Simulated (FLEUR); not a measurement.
# Mn3InC: parallel and opposed starts, part 2 of 2

Does Mn3InC prefer parallel or opposed moments?

FLEUR MaX-R8.1; PBE; all-electron FLAPW, Dirac cores, scalar-relativistic bands.

So far. Step 2 (Start 1: ferro +++): After 34 cycles the largest moment stands at 2.08 μB.

### Step 6. Run 5 (antiferro q=(0,1/2,1/2) +-+-+-)

The cell is doubled to 10 atoms to hold this order. The mesh is halved along the doubled vector, so that both cells sample the same points. The k list default-1 (kpts.xml, not shown) is a Γ-centred 8×4×8 mesh.

Contents of inp.xml:

```
<?xml version="1.0" encoding="UTF-8" standalone="no"?>
<fleurInput fleurInputVersion="0.39">
   <comment>
      Mn3InC
   </comment>
   <calculationSetup>
      <cutoffs Kmax="4.4" Gmax="13.2" GmaxXC="13.2" numbands="0"/>
      <scfLoop itmax="90" minDistance="0.00002" maxIterBroyd="15" imix="Anderson" alpha="0.05" precondParam="0.0" spinf="2.0" sdNocoIR="T"/>
      <coreElectrons ctail="T" frcor="F" kcrel="0" coretail_lmax="0"/>
      <xcFunctional name="pbe" relativisticCorrections="F"/>
      <magnetism jspins="2"/>
      <soc l_soc="F" theta="0.0" phi="0.0" spav="F"/>
      <expertModes spex="0" secvar="F"/>
      <geometryOptimization l_f="F" forcealpha="1.0" forcemix="BFGS" epsdisp="0.00001" epsforce="0.00001"/>
      <ldaU l_linMix="F" mixParam="0.05" spinf="1.0"/>
   </calculationSetup>
   <cell>
      <bzIntegration valenceElectrons="124.0" mode="hist" fermiSmearingEnergy="0.00183747">
         <kPointListSelection listName="default-1"/>
         <xi:include xmlns:xi="http://www.w3.org/2001/XInclude" href="kpts.xml"> </xi:include>
      </bzIntegration>
      <xi:include xmlns:xi="http://www.w3.org/2001/XInclude" href="sym.xml"> </xi:include>
      <bulkLattice scale="1.0">
         <bravaisMatrix>
            <row-1>    7.4618954077936586     0.0000000000000000     0.0000000000000000</row-1>
            <row-2>    0.0000000000000000    14.9237908155873171     0.0000000000000000</row-2>
            <row-3>    0.0000000000000000     7.4618954077936586     7.4618954077936586</row-3>
         </bravaisMatrix>
      </bulkLattice>
   </cell>
   <atomSpecies>
      <species name="Manganese 3.502" element="Mn" atomicNumber="25">
         <mtSphere radius="2.32" gridPoints="767" logIncrement="0.016"/>
         <atomicCutoffs lmax="8" lnonsphr="6"/>
         <electronConfig flipSpins="F">
            <coreConfig>(1s1/2) (2s1/2) (2p1/2) (2p3/2)</coreConfig>
            <valenceConfig>(3s1/2) (3p1/2) (3p3/2) (4s1/2) (3d3/2) (3d5/2)</valenceConfig>
            <stateOccupation state="(3d3/2)" spinUp="1.251" spinDown="0.749"/>
            <stateOccupation state="(3d5/2)" spinUp="3.0" spinDown="0.0"/>
         </electronConfig>
         <energyParameters s="4" p="4" d="3" f="4"/>
         <lo type="SCLO" l="0" n="3" eDeriv="0"/>
         <lo type="SCLO" l="1" n="3" eDeriv="0"/>
      </species>
      <species name="Manganese -3.502" element="Mn" atomicNumber="25">
         <mtSphere radius="2.32" gridPoints="767" logIncrement="0.016"/>
         <atomicCutoffs lmax="8" lnonsphr="6"/>
         <electronConfig flipSpins="F">
            <coreConfig>(1s1/2) (2s1/2) (2p1/2) (2p3/2)</coreConfig>
            <valenceConfig>(3s1/2) (3p1/2) (3p3/2) (4s1/2) (3d3/2) (3d5/2)</valenceConfig>
            <stateOccupation state="(3d3/2)" spinUp="0.749" spinDown="1.251"/>
            <stateOccupation state="(3d5/2)" spinUp="0.0" spinDown="3.0"/>
         </electronConfig>
         <energyParameters s="4" p="4" d="3" f="4"/>
         <lo type="SCLO" l="0" n="3" eDeriv="0"/>
         <lo type="SCLO" l="1" n="3" eDeriv="0"/>
      </species>
      <species name="Indium (In)" element="In" atomicNumber="49">
         <mtSphere radius="2.8" gridPoints="925" logIncrement="0.014"/>
         <atomicCutoffs lmax="10" lnonsphr="8"/>
         <electronConfig flipSpins="F">
            <coreConfig>(1s1/2) (2s1/2) (2p1/2) (2p3/2) (3s1/2) (3p1/2) (3p3/2) (4s1/2) (3d3/2) (3d5/2) (4p1/2) (4p3/2)</coreConfig>
            <valenceConfig>(5s1/2) (4d3/2) (4d5/2) (5p1/2) (5p3/2)</valenceConfig>
            <stateOccupation state="(5p1/2)" spinUp="0.166667" spinDown="0.166667"/>
            <stateOccupation state="(5p3/2)" spinUp="0.333333" spinDown="0.333333"/>
         </electronConfig>
         <energyParameters s="5" p="5" d="5" f="4"/>
         <lo type="SCLO" l="2" n="4" eDeriv="0"/>
      </species>
      <species name="Carbon (C)" element="C" atomicNumber="6">
         <mtSphere radius="1.31" gridPoints="433" logIncrement="0.023"/>
         <atomicCutoffs lmax="6" lnonsphr="4"/>
         <electronConfig flipSpins="F">
            <coreConfig>(1s1/2)</coreConfig>
            <valenceConfig>(2s1/2) (2p1/2) (2p3/2)</valenceConfig>
            <stateOccupation state="(2p1/2)" spinUp="0.333333" spinDown="0.333333"/>
            <stateOccupation state="(2p3/2)" spinUp="0.666667" spinDown="0.666667"/>
         </electronConfig>
         <energyParameters s="2" p="2" d="3" f="4"/>
      </species>
   </atomSpecies>
   <atomGroups>
      <atomGroup species="Manganese 3.502">
         <relPos label="                   1">1.000/2.000 .0000000000 .0000000000</relPos>
         <force calculate="T" relaxXYZ="TTT"/>
      </atomGroup>
      <atomGroup species="Manganese -3.502">
         <relPos label="                   2">1.000/2.000 1.000/2.000 .0000000000</relPos>
         <force calculate="T" relaxXYZ="TTT"/>
      </atomGroup>
      <atomGroup species="Manganese 3.502">
         <relPos label="                   3">.0000000000 -1.000/4.000 1.000/2.000</relPos>
         <force calculate="T" relaxXYZ="TTT"/>
      </atomGroup>
      <atomGroup species="Manganese -3.502">
         <relPos label="                   4">.0000000000 1.000/4.000 1.000/2.000</relPos>
         <force calculate="T" relaxXYZ="TTT"/>
      </atomGroup>
      <atomGroup species="Manganese 3.502">
         <relPos label="                   5">.0000000000 1.000/4.000 .0000000000</relPos>
         <force calculate="T" relaxXYZ="TTT"/>
      </atomGroup>
      <atomGroup species="Manganese -3.502">
         <relPos label="                   6">.0000000000 -1.000/4.000 .0000000000</relPos>
         <force calculate="T" relaxXYZ="TTT"/>
      </atomGroup>
      <atomGroup species="Indium (In)">
         <relPos label="                   7">1.000/2.000 .0000000000 1.000/2.000</relPos>
         <force calculate="T" relaxXYZ="TTT"/>
      </atomGroup>
      <atomGroup species="Indium (In)">
         <relPos label="                   8">1.000/2.000 1.000/2.000 1.000/2.000</relPos>
         <force calculate="T" relaxXYZ="TTT"/>
      </atomGroup>
      <atomGroup species="Carbon (C)">
         <relPos label="                   9">.0000000000 .0000000000 .0000000000</relPos>
         <force calculate="T" relaxXYZ="TTT"/>
      </atomGroup>
      <atomGroup species="Carbon (C)">
         <relPos label="                  10">.0000000000 1.000/2.000 .0000000000</relPos>
         <force calculate="T" relaxXYZ="TTT"/>
      </atomGroup>
   </atomGroups>
   <output dos="F" band="F" slice="F">
      <bandDOS minEnergy="-.5*Htr" maxEnergy="0.5*Htr" sigma="0.015" storeEVData="T"/>
      <plotting iplot="0" polar="F">
         <plot TwoD="T" vec1="  1.0  0.0  0.0" vec2="  0.0  1.0  0.0" vec3="  0.0  0.0  1.0" zero="  0.0  0.0  0.0" file="plot"/>
      </plotting>
      <moessbauerParams electricFieldGradient="F" isomerShift="F" coreHyperfine="F" valenceHyperfine="F"/>
   </output>
</fleurInput>
```

Contents of crystal.txt:

```
Mn3InC
&input film=F cartesian=F /
3.94866500000  0.00000000000  0.00000000000
0.00000000000  7.89733000000  0.00000000000
0.00000000000  3.94866500000  3.94866500000
1.8897261246
1.0 1.0 1.0

10
25 0.50000000000  0.00000000000  0.00000000000 : 3.502
25 0.50000000000  0.50000000000  0.00000000000 : -3.502
25 0.00000000000  0.75000000000  0.50000000000 : 3.502
25 0.00000000000  0.25000000000  0.50000000000 : -3.502
25 0.00000000000  0.25000000000  0.00000000000 : 3.502
25 0.00000000000  0.75000000000  0.00000000000 : -3.502
49 0.50000000000  0.00000000000  0.50000000000
49 0.50000000000  0.50000000000  0.50000000000
6 0.00000000000  0.00000000000  0.00000000000
6 0.00000000000  0.50000000000  0.00000000000

&kpt div1=8 div2=4 div3=8 gamma=T /
```

On the command line:

```sh
> OMP_NUM_THREADS=1 inpgen -f crystal.txt > inpgen.log  # inp.xml is then edited as shown
> OMP_NUM_THREADS=1 mpirun -n 8 fleur_MPI > fleur.log
```

Run time: 9.7 min. Hardware: 8 MPI ranks of Intel Xeon Platinum 8259CL at 2.50GHz (Skylake/Cascade Lake), shared host; peak memory 2.7 GiB.

The run was cut off at its time limit.

After 10 cycles the density distance stands at 2.5 me/bohr³, above the threshold of 2e-05.

### Step 7. Order 6, typed as ferri ++-

The k list default-1 (kpts.xml, not shown) is a Γ-centred 8×8×8 mesh.

Edit inp.xml of step 6 so:

```diff
@@ -17,3 +17,3 @@
    <cell>
-      <bzIntegration valenceElectrons="124.0" mode="hist" fermiSmearingEnergy="0.00183747">
+      <bzIntegration valenceElectrons="62.0" mode="hist" fermiSmearingEnergy="0.00183747">
          <kPointListSelection listName="default-1"/>
@@ -25,4 +25,4 @@
             <row-1>    7.4618954077936586     0.0000000000000000     0.0000000000000000</row-1>
-            <row-2>    0.0000000000000000    14.9237908155873171     0.0000000000000000</row-2>
-            <row-3>    0.0000000000000000     7.4618954077936586     7.4618954077936586</row-3>
+            <row-2>    0.0000000000000000     7.4618954077936586     0.0000000000000000</row-2>
+            <row-3>    0.0000000000000000     0.0000000000000000     7.4618954077936586</row-3>
          </bravaisMatrix>
@@ -84,2 +84,3 @@
          <relPos label="                   1">1.000/2.000 .0000000000 .0000000000</relPos>
+         <relPos label="                   2">.0000000000 .0000000000 1.000/2.000</relPos>
          <force calculate="T" relaxXYZ="TTT"/>
@@ -87,19 +88,3 @@
       <atomGroup species="Manganese -3.502">
-         <relPos label="                   2">1.000/2.000 1.000/2.000 .0000000000</relPos>
-         <force calculate="T" relaxXYZ="TTT"/>
-      </atomGroup>
-      <atomGroup species="Manganese 3.502">
-         <relPos label="                   3">.0000000000 -1.000/4.000 1.000/2.000</relPos>
-         <force calculate="T" relaxXYZ="TTT"/>
-      </atomGroup>
-      <atomGroup species="Manganese -3.502">
-         <relPos label="                   4">.0000000000 1.000/4.000 1.000/2.000</relPos>
-         <force calculate="T" relaxXYZ="TTT"/>
-      </atomGroup>
-      <atomGroup species="Manganese 3.502">
-         <relPos label="                   5">.0000000000 1.000/4.000 .0000000000</relPos>
-         <force calculate="T" relaxXYZ="TTT"/>
-      </atomGroup>
-      <atomGroup species="Manganese -3.502">
-         <relPos label="                   6">.0000000000 -1.000/4.000 .0000000000</relPos>
+         <relPos label="                   3">.0000000000 1.000/2.000 .0000000000</relPos>
          <force calculate="T" relaxXYZ="TTT"/>
@@ -107,7 +92,3 @@
       <atomGroup species="Indium (In)">
-         <relPos label="                   7">1.000/2.000 .0000000000 1.000/2.000</relPos>
-         <force calculate="T" relaxXYZ="TTT"/>
-      </atomGroup>
-      <atomGroup species="Indium (In)">
-         <relPos label="                   8">1.000/2.000 1.000/2.000 1.000/2.000</relPos>
+         <relPos label="                   4">1.000/2.000 1.000/2.000 1.000/2.000</relPos>
          <force calculate="T" relaxXYZ="TTT"/>
@@ -115,7 +96,3 @@
       <atomGroup species="Carbon (C)">
-         <relPos label="                   9">.0000000000 .0000000000 .0000000000</relPos>
-         <force calculate="T" relaxXYZ="TTT"/>
-      </atomGroup>
-      <atomGroup species="Carbon (C)">
-         <relPos label="                  10">.0000000000 1.000/2.000 .0000000000</relPos>
+         <relPos label="                   5">.0000000000 .0000000000 .0000000000</relPos>
          <force calculate="T" relaxXYZ="TTT"/>
```

Contents of crystal.txt:

```
Mn3InC
&input film=F cartesian=F /
3.94866500000  0.00000000000  0.00000000000
0.00000000000  3.94866500000  0.00000000000
0.00000000000  0.00000000000  3.94866500000
1.8897261246
1.0 1.0 1.0

5
25 0.50000000000  0.00000000000  0.00000000000 : 3.502
25 0.00000000000  0.00000000000  0.50000000000 : 3.502
25 0.00000000000  0.50000000000  0.00000000000 : -3.502
49 0.50000000000  0.50000000000  0.50000000000
6 0.00000000000  0.00000000000  0.00000000000

&kpt div1=8 div2=8 div3=8 gamma=T /
```

Elapsed: 3.2 min, on 8 MPI ranks; peak memory 0.78 GiB.

Numbers from this step:

```
free energy                                                       : -255715.4840 eV
program's band gap on this mesh (in a metal only a level spacing) : 0.003606 eV
magnetization                                                     : 0.6118 μB
final state                                                       : ferrimagnetic
largest moment                                                    : 2.502 μB
```

It lies 35.7 meV a seeded atom over the first start, and its largest moment is 2.50 μB against 2.08 μB.

### Step 8. Order 7, typed as no spin polarisation

A spinless run gives the zero against which the gain from the moments is read.

Edit inp.xml of step 7 so:

```diff
@@ -10,3 +10,3 @@
       <xcFunctional name="pbe" relativisticCorrections="F"/>
-      <magnetism jspins="2"/>
+      <magnetism jspins="1"/>
       <soc l_soc="F" theta="0.0" phi="0.0" spav="F"/>
@@ -31,3 +31,3 @@
    <atomSpecies>
-      <species name="Manganese 3.502" element="Mn" atomicNumber="25">
+      <species name="Manganese (Mn)" element="Mn" atomicNumber="25">
          <mtSphere radius="2.32" gridPoints="767" logIncrement="0.016"/>
@@ -37,17 +37,4 @@
             <valenceConfig>(3s1/2) (3p1/2) (3p3/2) (4s1/2) (3d3/2) (3d5/2)</valenceConfig>
-            <stateOccupation state="(3d3/2)" spinUp="1.251" spinDown="0.749"/>
-            <stateOccupation state="(3d5/2)" spinUp="3.0" spinDown="0.0"/>
-         </electronConfig>
-         <energyParameters s="4" p="4" d="3" f="4"/>
-         <lo type="SCLO" l="0" n="3" eDeriv="0"/>
-         <lo type="SCLO" l="1" n="3" eDeriv="0"/>
-      </species>
-      <species name="Manganese -3.502" element="Mn" atomicNumber="25">
-         <mtSphere radius="2.32" gridPoints="767" logIncrement="0.016"/>
-         <atomicCutoffs lmax="8" lnonsphr="6"/>
-         <electronConfig flipSpins="F">
-            <coreConfig>(1s1/2) (2s1/2) (2p1/2) (2p3/2)</coreConfig>
-            <valenceConfig>(3s1/2) (3p1/2) (3p3/2) (4s1/2) (3d3/2) (3d5/2)</valenceConfig>
-            <stateOccupation state="(3d3/2)" spinUp="0.749" spinDown="1.251"/>
-            <stateOccupation state="(3d5/2)" spinUp="0.0" spinDown="3.0"/>
+            <stateOccupation state="(3d3/2)" spinUp="1.000000" spinDown="1.000000"/>
+            <stateOccupation state="(3d5/2)" spinUp="1.500000" spinDown="1.500000"/>
          </electronConfig>
@@ -82,8 +69,5 @@
    <atomGroups>
-      <atomGroup species="Manganese 3.502">
+      <atomGroup species="Manganese (Mn)">
          <relPos label="                   1">1.000/2.000 .0000000000 .0000000000</relPos>
          <relPos label="                   2">.0000000000 .0000000000 1.000/2.000</relPos>
-         <force calculate="T" relaxXYZ="TTT"/>
-      </atomGroup>
-      <atomGroup species="Manganese -3.502">
          <relPos label="                   3">.0000000000 1.000/2.000 .0000000000</relPos>
```

Contents of crystal.txt:

```
Mn3InC
&input film=F cartesian=F /
3.94866500000  0.00000000000  0.00000000000
0.00000000000  3.94866500000  0.00000000000
0.00000000000  0.00000000000  3.94866500000
1.8897261246
1.0 1.0 1.0

5
25 0.50000000000  0.00000000000  0.00000000000
25 0.00000000000  0.00000000000  0.50000000000
25 0.00000000000  0.50000000000  0.00000000000
49 0.50000000000  0.50000000000  0.50000000000
6 0.00000000000  0.00000000000  0.00000000000

&kpt div1=8 div2=8 div3=8 gamma=T /
```

Run time: 30 s. Hardware: 8 MPI ranks; peak memory 0.51 GiB; 4 min of CPU time.

Numbers from this step:

* free energy: -255714.8554 eV
* program's band gap on this mesh (in a metal only a level spacing): 0.005783 eV
* final state: non-magnetic (no spin polarisation)

It lies 245 meV a seeded atom over the first start.

### Step 9. Energies of the orders

Free energies are divided by the number of seeded atoms, so that cells of unlike size compare. Wavevectors q in the names are fractions of the primitive cell's reciprocal vectors.

Orders:

```csv
start,final state,typed order kept,energy over the lowest (meV a seeded atom),largest sphere moment (μB),net moment (μB a primitive cell),mesh matched,CPU time (s)
ferro +++,"ferromagnetic, with opposed induced moments",yes,0,2.082,5.989,yes,688.8
ferri ++-,ferrimagnetic,yes,35.69,2.502,0.6118,yes,1536
no spin polarisation,non-magnetic,-,245.2,0,0,yes,238.7
```

### Step 10. Summary of results

```json
{
  "lowest state found": "ferromagnetic (typed ferro +++)",
  "largest site spin moment": "2.08 μB",
  "next finished state": "ferrimagnetic, 35.7 meV a seeded atom higher",
  "energy gained by spin polarisation": "245 meV a seeded atom"
}
```

**Reading.** The lowest state found is ferromagnetic, reached from the start ferro +++, with moments up to 2.08 μB. The next finished state costs 36 meV a seeded atom. Forming the largest moments gains far more than ordering them, so they should outlast the ordering temperature. 4 starts gave no converged result and are missing from the ranking; a lower order may hide there. Only 7 starts were tried; other patterns of signs, canted and longer-period orders were not.

[Logs and program files are shortened in this print: banners, set-up blocks, solver, clock and traceback lines can be left out without a mark of their own.]

[Logs are printed without paths, hosts, clocks, repeated set-up lines and the standing remarks that a program may print on its own settings, such as how far it seeks lower states.]

[Hosts, paths, dates, database ids (printed as entryN), source tags and the programs' standing remarks are cut or masked in the printed files.]

[Where a cell is said to come from a database of computed structures, the database is the Materials Project.]
